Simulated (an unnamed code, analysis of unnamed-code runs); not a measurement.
# H_i (antibonding, by C) in MgB2C2 (Pnnm), charge +1, part 2 of 2

Wanted: the geometry of H_i (antibonding, by C) at charge +1 in MgB2C2 (Pnnm), and the states that it brings. We take a cell of 60 host atoms with 1 H put in.

unnamed code; plane-wave PAW DFT, PBEsol; relaxation and single points of a defect supercell at fixed charge in a uniform background.

So far: The structure; Geometry, PBEsol.

## Step 3: Single point

Level of this step: plane-wave PAW DFT, PBEsol; single point of a charged defect supercell on the structure relaxed with PBEsol; PAW set soft_1 (unnamed code).

This run also reports how far each state near the gap is spread.

Contents of qp1.point/input.yaml:

```yaml
crystal:
  checkpoint: "../qp1.relax_smeared.run"
  host: checkpoint
total_charge: 1
basis:
  ecutwfc: 420
  xc_grid: 2
hamiltonian:
  xc: pbesol
  pseudopotentials: { kind: paw, paw: { folder: soft_1 }, xc_functional: pbe }
kpoints:
  mp_grid: { grid: [1, 1, 1] }
scf:
  occupations: { method: fermi_dirac, width: 0.01 }
  max_iter: 100
output:
  forces: true
  eigenvalues: true
  charged_corrections:
    epsilon: [10.49, 6.47, 9.36]
    static_epsilon: [15.97, 10.3, 13.23]
    defect_position: [0.369355, 0.815918, 0.5]
  eigenstates: { localisation: true }
  populations: true
  band_densities: [{ bands: [v1, v1] }, { bands: [c1, c1] }]
  write_density: true
  write_potential: true
  volumetric_format: npy
checkpoint:
  read: "../qp1.relax_smeared.run"
  write: "../qp1.point.run"
  compress: false
  write_wavefunctions: false
  write_every: 100000
```

Run with:

```sh
$ dft run input.yaml --threads 4 --pin off --max-ram 7536MiB --backend cpu --events-out ev --progress --plain --runs-dir out
```

Numbers of over 12 decimals in the logs are rounded to 6 here.

The log of the run:

```text
[...]
Warning: the atoms were moved onto the symmetric positions of the space group found under crystal.symmetry.tolerance 1.0e-5 (fractional; [...]
Warning: checkpoint.read: the run can stay near the saved state's solution: 16 site(s) moved relative to the saved geometry (max |Δs| = 6.110e-6 fractional); [...]
crystal.checkpoint: the structure is that of <dir>, a `relax` run, at its step 12: its result, under pbesol at a charge of 1 e; 61 atoms read, 0 with a starting moment; crystal.structure_sha256 for this input is
[...]
Crystal: 61 atoms, lattice volume = 549.435 Å³
Basis set: ecut = 420 eV, 10723 PW (Γ), exchange–correlation on 120×120×120 points (8 copies of the dense FFT grid, shifted against one another)
Bands: 205, of which v1, the nominal top of the filled ones, is band 144 counted from 1 (143 counted from 0)
Symmetry: 2 space group operations
[...]
k-points: 1
[...]
iter 1 solved again at ethr=9.82e-8 eV; its pass at ethr=3.10e-3 eV (dr2=2.83e-4 eV) is discarded
SCF iter   1: F=—  HF=-32561.795981 eV  |F-HF|=—  |Δ(HF+E_count)|=         —  Δρ=2.06e-6  dr2=2.14e-8  ethr=9.82e-8  ⟨swp⟩=6.0  Hψ=1608  notcnv=0
eigensolver tolerance schedule: the retry pair's looser diagonalisation over-reported the residual by 13220.08 of it (diagonalisation noise at 0.72 of the residual, at the tolerance the schedule requests for it); [...]
[...]
SCF iter   2: F=—  HF=-32561.796050 eV  |F-HF|=—  |Δ(HF+E_count)|=   6.93e-5  Δρ=1.22e-6  dr2=7.23e-9  ethr=7.43e-12  ⟨swp⟩=12.0  Hψ=1500  notcnv=0
SCF iter   3: F=-32561.796050 eV  HF=-32561.796050 eV  |F-HF|=3.82e-10  |Δ(HF+E_count)|=  8.48e-10  Δρ=6.22e-7  dr2=2.12e-9  ethr=2.51e-12  ⟨swp⟩=6.0  Hψ=1020  notcnv=0
SCF 1 converged in 3 iterations: F = -32561.796050 eV  dr2 = 2.12e-9
[...]
SCF converged after 3 iterations
Free energy (F): -32561.796050 eV
[...]
Internal energy: -32561.796050 eV  (E = F + TS)
E sigma→0 (E₀):  -32561.796050 eV
Fermi energy:    8.803774 eV
[...]
--- Forces (eV/Å), atoms counted from 1 ---
  atom   1  Mg     0.00003776     0.00019982    -0.00000987
  atom   2  Mg     0.00189514    -0.00100576     0.00002478
  [... 19 atoms left out ...]
  atom  22  Mg    -0.00228463     0.00217823     0.00000000
  [... 4 atoms left out ...]
  atom  27  B      0.00078300    -0.00256695    -0.00000000
  atom  28  B      0.00057899     0.00040944    -0.00000000
  atom  29  B      0.00116696     0.00061439     0.00090866
  [... 4 atoms left out ...]
  atom  34  C     -0.00202112    -0.00298699     0.00000000
  [... 4 atoms left out ...]
  atom  39  C      0.00015395     0.00096236     0.00015446
  [... 4 atoms left out ...]
  atom  44  Mg    -0.00008643     0.00152511    -0.00054697
  [... 4 atoms left out ...]
  atom  49  B      0.00116696     0.00061439    -0.00090866
  [... 9 atoms left out ...]
  atom  59  C      0.00015395     0.00096236    -0.00015446
  [... 1 atom left out ...]
  atom  61  H     -0.00007771     0.00117422     0.00000000
  max |Σ_I F_I| component: 3.16e-5 eV/Å
[...]
F Makov-Payne    = n/a  (the rows are of the electrons' constant alone; dft place-levels tells what screens the charge)
[...]
--- Band table (eV) ---
[...]
--- Löwdin populations: 61 sites ---
  site symbol       q [e]
     0     Mg      8.3135
     1     Mg      8.3112
  [... 19 atoms left out ...]
    21     Mg      8.3221
  [... 4 atoms left out ...]
    26      B      3.1593
    27      B      3.1374
    28      B      3.0979
  [... 4 atoms left out ...]
    33      C      4.5899
  [... 4 atoms left out ...]
    38      C      4.5955
  [... 4 atoms left out ...]
    43     Mg      8.3063
  [... 4 atoms left out ...]
    48      B      3.0979
  [... 9 atoms left out ...]
    58      C      4.5955
  [... 1 atom left out ...]
    60      H      0.7860
  spilling = 0.004951 (of n_electrons = 288.000000)
--- Band densities, each state counted as filled ---
  window                                       electrons  max residual (eV)  cut levels
  bands: [v1, v1]                               2.000000            9.3e-10           0
  bands: [c1, c1]                               2.000000             2.9e-5           0
```

Elapsed: 3.5 s, on 4 threads of Arm Neoverse V2, shared host; peak memory 0.67 GiB.

Reading the cycles: dr2 is the Hartree energy of the density residual (eV), the measure of convergence; HF is the Harris–Foulkes estimate of the energy, which meets the free energy F at convergence.

From eigenstates.tsv, first k-point; energies on the run's zero. The participation number counts the atoms that a state is spread over, of 61; bands count from 0.

```
spin  band  energy (eV)  occupation  participation  largest share on  share
both   138        7.012        2.00           27.0               C36   0.11
both   139        7.055        2.00           34.9               C18   0.07
both   140        7.060        2.00           28.4               C16   0.06
both   141        7.589        2.00           27.5               C19   0.06
both   142        7.735        2.00           27.3               C16   0.05
both   143        8.126        2.00           44.7               C18   0.03
both   144        9.482        0.00           28.2               B28   0.10
both   145        9.587        0.00           34.1                B7   0.04
both   146        9.990        0.00           55.3               B27   0.03
both   147       10.320        0.00           27.0                B9   0.10
both   148       10.598        0.00           31.8               B32   0.05
```

Under PBEsol at the zone centre alone, the highest filled state is spread over 45 of 61 atoms, and the lowest empty one, 1.36 eV above it, is spread over 28 of 61 atoms.

Valence electrons by atom (Löwdin), nearest atoms first, with the excess over far atoms of the same element, which can also hold differences between inequivalent host sites (the log counts sites from 0):

```
atom  distance from the centre (Å)  electrons  excess
 C34                          1.03      4.590  -0.019
 H61                          1.16      0.786       -
 B49                          1.49      3.098  -0.054
 B29                          1.50      3.098  -0.054
 C59                          2.00      4.596  -0.013
 C39                          2.00      4.596  -0.013
 B27                          2.11      3.159   0.007
Mg22                          2.33      8.322   0.008
```

Smooth density of the highest filled band in the ab plane at fractional z = 0.500, through the centre, with atoms of Mg and B and C and H within 0.45 Å of it.

Ten steps, logarithmic in the rise over the least value, from '0' (-0.001 Å⁻³) to '9' (0.078 Å⁻³), each cell a mean:
```
321113321111211124643454
532112211111111114546776
642111221111111112336888
842111123443211111214799
742111124576421111112478
886311123588611111111115
887421112357753111111125
565421111126986411111123
233221111236887631111112
111111211124666643311111
211112221112344434421111
111114431221112124421110
211114643444321123311111
111114546776532222211111
221112336888742211111122
421111214699852111112355
631111111368841111112478
731111111126885211112478
775311111136886421111246
898631111124565421111114
788751211112333221111124
567754421111111112211112
245535531111211112321111
112114531111101114421222
```
Columns run along a (8.5 Å), rows up along b (8.5 Å). Atoms in or near the plane, at fractional coordinates: Mg at (0.00, 0.51), Mg at (0.49, 0.01), B at (0.31, 0.43), B at (0.81, 0.93), B at (0.19, 0.08), B at (0.69, 0.57), C at (0.00, 0.22), C at (0.49, 0.71), C at (0.50, 0.28), C at (0.00, 0.79), H at (0.37, 0.68).

Smooth density of the lowest empty band in the ab plane at fractional z = 0.500, through the centre, with atoms of Mg and B and C and H within 0.45 Å of it.

Ten steps, logarithmic in the rise over the least value, from '0' (0.00 Å⁻³) to '9' (0.11 Å⁻³), each cell a mean:
```
111344321112023443488642
010112333321024567776531
332100123442124667886212
554321012454124567787414
565432221355314566776413
533333444246414666665314
541223457744335777764214
442111257865435898765313
343211124654213799875312
233223321221135589975420
111124554322357897665332
001112676533457899522211
123344577643346788631001
013456766532123566532111
113467886211111223321122
102456787434542100000012
102345666423554211111101
102345554313433322111110
002455543213431221111211
002566653213442000000110
111377754202443211110000
223457754321233223333211
234564443232011124565432
223565211102001113677542
```
Columns run along a (8.5 Å), rows up along b (8.5 Å). Atoms in or near the plane, at fractional coordinates: Mg at (0.00, 0.51), Mg at (0.49, 0.01), B at (0.31, 0.43), B at (0.81, 0.93), B at (0.19, 0.08), B at (0.69, 0.57), C at (0.00, 0.22), C at (0.49, 0.71), C at (0.50, 0.28), C at (0.00, 0.79), H at (0.37, 0.68).

Electrostatic potential energy in the ab plane at fractional z = 0.500, through the centre, with atoms of Mg and B and C and H within 0.45 Å of it. With pseudopotentials it is smooth inside the atoms' cores, unlike the true potential.

Ten even steps from '_' (-54 eV) to '@' (12 eV), each cell a mean:
```
@@@@@@@@@@%%%%@@@@@@##::__..**%%%%##----++%%@@@@
@@@@@@@@@@@@@@@@@@@@%%##++++##%%@@##------**@@@@
%%@@@@@@@@@@@@@@@@@@@@@@%%%%%%@@@@%%**----**%%##
==%%@@@@@@@@@@@@@@@@@@@@@@@@@@@@@@@@%%##**##**--
__==%%@@@@@@@@@@@@@@####%%@@@@@@@@@@@@@@@@%%++__
__::##@@@@@@@@@@%%%%==..--##@@@@@@@@@@@@@@@@##--
++++%%@@@@@@@@%%****==____==%%@@@@@@@@@@@@@@@@##
%%%%@@@@@@@@@@%%++--++::..==%%%%%%@@@@@@@@@@@@@@
%%@@@@@@@@@@@@@@%%**####****##++==**%%@@@@%%%%%%
**%%@@@@@@@@@@@@@@@@@@@@@@%%##==----**@@@@%%**==
__++%%@@@@@@@@@@@@@@@@@@@@@@%%++----++%%@@##--__
__..**%%@@%%****%%@@@@@@@@@@@@%%++==**%%@@%%--__
____++%%@@##==--++%%@@@@@@@@@@@@%%%%%%@@@@%%**..
====##%%@@##------**@@@@@@@@@@@@@@@@@@@@@@@@%%##
%%%%%%@@@@%%**----**%%%%%%@@@@@@@@@@@@@@@@@@@@@@
@@@@@@@@@@@@%%######**--==%%@@@@@@@@@@@@@@@@@@@@
##%%@@@@@@@@@@@@@@%%++..__==%%@@@@@@@@@@@@@@##**
::++@@@@@@@@@@@@@@@@##::__::##@@@@@@@@@@@@@@**::
__::##@@@@@@@@@@@@@@@@##==++%%@@@@@@@@@@@@@@##..
::--**%%%%%%@@@@@@@@@@@@%%%%@@@@@@@@@@@@@@@@@@++
######++==++%%@@@@%%%%%%%%@@@@@@@@@@@@@@@@@@@@@@
@@@@%%==----**%%@@%%++--++%%@@@@@@@@@@@@@@@@@@@@
@@@@%%**----++%%%%##::____==%%@@@@@@@@@@@@@@@@@@
@@@@@@%%**++**%%@@%%--____..##@@@@%%**##%%@@@@@@
```
Columns run along a (8.5 Å; values clipped at the 3rd and 97th percentile), rows up along b (8.5 Å). Atoms in or near the plane, at fractional coordinates: Mg at (0.00, 0.51), Mg at (0.49, 0.01), B at (0.31, 0.43), B at (0.81, 0.93), B at (0.19, 0.08), B at (0.69, 0.57), C at (0.00, 0.22), C at (0.49, 0.71), C at (0.50, 0.28), C at (0.00, 0.79), H at (0.37, 0.68).

## Step 4: A twin run

The same structure is run with another model, to see what that does to the forces and levels; the change is named below.

Contents of qp1.try0/input.yaml:

```yaml
crystal:
  lattice:
    - [4.61713647, 7.17054466, 0.0]
    - [-4.61713647, 7.17054466, 0.0]
    - [0.0, 0.0, 8.29776874]
  atoms:
    - { symbol: Mg, position: [0.00058365, 0.50357675, 0.16633671] }
    - { symbol: Mg, position: [0.50115145, 0.00333525, 0.16537176] }
[... 19 atom lines left out ...]
    - { symbol: Mg, position: [0.49468602, 0.01272279, 0.49980646] }
[... 1 atom line left out ...]
    - { symbol: Mg, position: [0.51039154, 0.48924768, 0.32687513] }
[... 2 atom lines left out ...]
    - { symbol: B, position: [0.19414318, 0.07795671, 0.49980596] }
    - { symbol: B, position: [0.69200836, 0.56907308, 0.49980572] }
    - { symbol: B, position: [0.42292064, 0.81239665, 0.32777633] }
[... 4 atom lines left out ...]
    - { symbol: C, position: [0.4886403, 0.7141869, 0.49980619] }
[... 4 atom lines left out ...]
    - { symbol: C, position: [0.28302997, 1.00111034, 0.33273134] }
[... 4 atom lines left out ...]
    - { symbol: Mg, position: [0.51040168, 0.48924149, 0.67273726] }
[... 4 atom lines left out ...]
    - { symbol: B, position: [0.42291808, 0.81239636, 0.67183568] }
[... 4 atom lines left out ...]
    - { symbol: C, position: [0.50226144, 0.72060689, 0.83351594] }
[... 4 atom lines left out ...]
    - { symbol: C, position: [0.28302962, 1.00111084, 0.6668806] }
[... 1 atom line left out ...]
    - { symbol: H, position: [0.37157552, 0.67917816, 0.49981202] }
  host:
    repeats: [1, 1, 3]
    atoms:
      - { symbol: Mg, position: [0.0, 0.5, 0.5] }
      - { symbol: Mg, position: [0.5, 0.0, 0.5] }
      # ... 18 more atoms of the perfect host
total_charge: 1
basis:
  ecutwfc: 420
  xc_grid: 2
hamiltonian:
  xc: lda
  pseudopotentials: { kind: paw, paw: { folder: soft_1 }, xc_functional: pbe }
kpoints:
  mp_grid: { grid: [1, 1, 1] }
scf:
  occupations: { method: fermi_dirac, width: 0.01 }
  max_iter: 100
output:
  forces: true
  eigenvalues: true
  charged_corrections:
    epsilon: [10.49, 6.47, 9.36]
    static_epsilon: [15.97, 10.3, 13.23]
    defect_position: [0.369355, 0.815918, 0.5]
```

The log of the run:

```text
[...]
Crystal: 61 atoms, lattice volume = 549.435 Å³
Basis set: ecut = 420 eV, 10723 PW (Γ), exchange–correlation on 120×120×120 points (8 copies of the dense FFT grid, shifted against one another)
Bands: 205, of which v1, the nominal top of the filled ones, is band 144 counted from 1 (143 counted from 0)
Symmetry: 2 space group operations
[...]
k-points: 1
[...]
SCF iter   1: F=—  HF=-32310.422959 eV  |F-HF|=—  |Δ(HF+E_count)|=         —  Δρ=1.13e-1  dr2=8.62e1  ethr=3.10e-3  ⟨swp⟩=7.0  Hψ=936  notcnv=0  defer=2
[...]
SCF iter   5: F=—  HF=-32279.173005 eV  |F-HF|=—  |Δ(HF+E_count)|=   1.22e-2  Δρ=6.49e-4  dr2=3.70e-3  ethr=2.45e-5  ⟨swp⟩=2.0  Hψ=268  notcnv=0  defer=15
automatic band count: iteration 5 solves 166 bands in place of 205: the levels show a gap, and the empty bands left out lie too high to hold charge; the band table lists the bands solved (type scf.n_extra_bands for more)
SCF iter   6: F=—  HF=-32279.172576 eV  |F-HF|=—  |Δ(HF+E_count)|=   4.29e-4  Δρ=2.61e-4  dr2=4.98e-4  ethr=1.28e-6  ⟨swp⟩=2.0  Hψ=254  notcnv=0  defer=15
[...]
SCF iter  10: F=-32279.172727 eV  HF=-32279.172727 eV  |F-HF|=6.85e-9  |Δ(HF+E_count)|=   1.46e-8  Δρ=1.55e-6  dr2=1.57e-8  ethr=3.47e-11  ⟨swp⟩=12.0  Hψ=750  notcnv=0
SCF 1 converged in 10 iterations: F = -32279.172727 eV  dr2 = 1.57e-8
[...]
SCF converged after 10 iterations
Free energy (F): -32279.172727 eV
[...]
Internal energy: -32279.172727 eV  (E = F + TS)
E sigma→0 (E₀):  -32279.172727 eV
Fermi energy:    8.607432 eV
[...]
--- Forces (eV/Å), atoms counted from 1 ---
  atom   1  Mg     0.00521860     0.00299950    -0.00632781
  atom   2  Mg     0.00339916     0.00429286    -0.00042988
  [... 19 atoms left out ...]
  atom  22  Mg    -0.01852497     0.02735496     0.00000000
  [... 4 atoms left out ...]
  atom  27  B      0.00192677    -0.04290576     0.00000000
  atom  28  B      0.02877835    -0.02161659     0.00000000
  atom  29  B     -0.01545443     0.04514794    -0.01678510
  [... 4 atoms left out ...]
  atom  34  C      0.03370266     0.01503115     0.00000000
  [... 4 atoms left out ...]
  atom  39  C      0.05355710    -0.03609053    -0.00365365
  [... 4 atoms left out ...]
  atom  44  Mg     0.02028715    -0.01387516     0.01011513
  [... 4 atoms left out ...]
  atom  49  B     -0.01545443     0.04514794     0.01678510
  [... 9 atoms left out ...]
  atom  59  C      0.05355710    -0.03609053     0.00365365
  [... 1 atom left out ...]
  atom  61  H      0.00981221     0.02179271     0.00000000
  max |Σ_I F_I| component: 2.98e-6 eV/Å
[...]
--- Band table (eV) ---
[...]
```

Wall time 3.2 s (4 threads); peak memory 0.61 GiB; 11 s of CPU time.

The change under test: hamiltonian.xc = "lda" (was "pbesol"). Keys that steer the run, such as step limits, occupations and the start, can differ too, as the input shows.

With another functional, other potentials or another cell content the total energies don't compare. The largest force component is 0.057 eV/Å, against 0.003 at the end of the first run.

From the caveats of place-levels on the PBEsol run of this state at the zone centre alone, each cut to its opening words:

- charge +1: it parts from the run at its places by a charge that spreads by about 3 Å along one vector (1.4 Å or more is wide), by its potential at epsilon [10.49, 6.47, [...]
- charge +1: its only k-point is the zone centre, where a defect's energies can be off by tenths of an eV or more
- charge +1: its displacements don't fall off away from the defect: farther atoms stand 0.022 Å off the host's places

## Step 5: Outcome

```yaml
charge: +1
total_moment: none, the run has no spin polarisation
energy_gained_in_the_first_finished_relaxation_of_this_state_as_set_up: 3.45 eV, from the start as set up
largest_displacement_from_the_places_given_at_the_start: 1.16 Å
neighbours_of_h61: C 1.15, B 1.98, B 1.98, Mg 2.12, Mg 2.12, B 2.43 Å
highest_filled_state_at_the_first_k_point: spread over 45 of 61 atoms
lowest_empty_state_at_the_first_k_point: 1.36 eV above it, spread over 28 of 61 atoms
```

What this shows: At charge +1 the cell relaxes by 3.45 eV from its start (a figure that depends in part on that start) in its first finished relaxation; after the last one (PBEsol) atoms stand up to 1.16 Å from the places given at the start; at the first k-point the highest filled state is spread over 45 of 61 atoms and the lowest empty one lies 1.36 eV above it. place-levels (PBEsol) holds charge +1 at 0 μB, and puts (+1/0) at 0.95 eV above the valence top, with a gap of 1.25 eV. The energy fell by 3.446 eV from the randomly displaced start; against the sites as typed, H61 ends farthest off, by 1.16 Å, once the mean shift is taken out. H61 ends 1.16 Å from where it was put, so the defect's name tells the start alone. Against a neutral run at the same places, place-levels reads the difference in charge as wide (2.97 Å where it is widest against the cell, wide from 1.44 Å); the carrier so read can be that of either run. Keep in mind: sampling at the zone centre alone can move energies of charged and open-shell states by tenths of an eV or more in cells of this size; the images are only 8.3 Å apart; PBEsol makes the gap too small and tends to spread out bound carriers.

[Logs are printed without paths, hosts, clocks, repeated set-up lines and the standing remarks that a program may print on its own settings, such as how far it seeks lower states.]

[Hosts, paths, dates, database ids (printed as entryN), source tags and the programs' standing remarks are cut or masked in the printed files.]

[A defect's name tells the site on which it was built; relaxed atoms can leave that site.]

[For some hosts the program warned that the k-mesh of the response run may be too coarse for force constants and the static dielectric constant; such warnings are not shown here.]
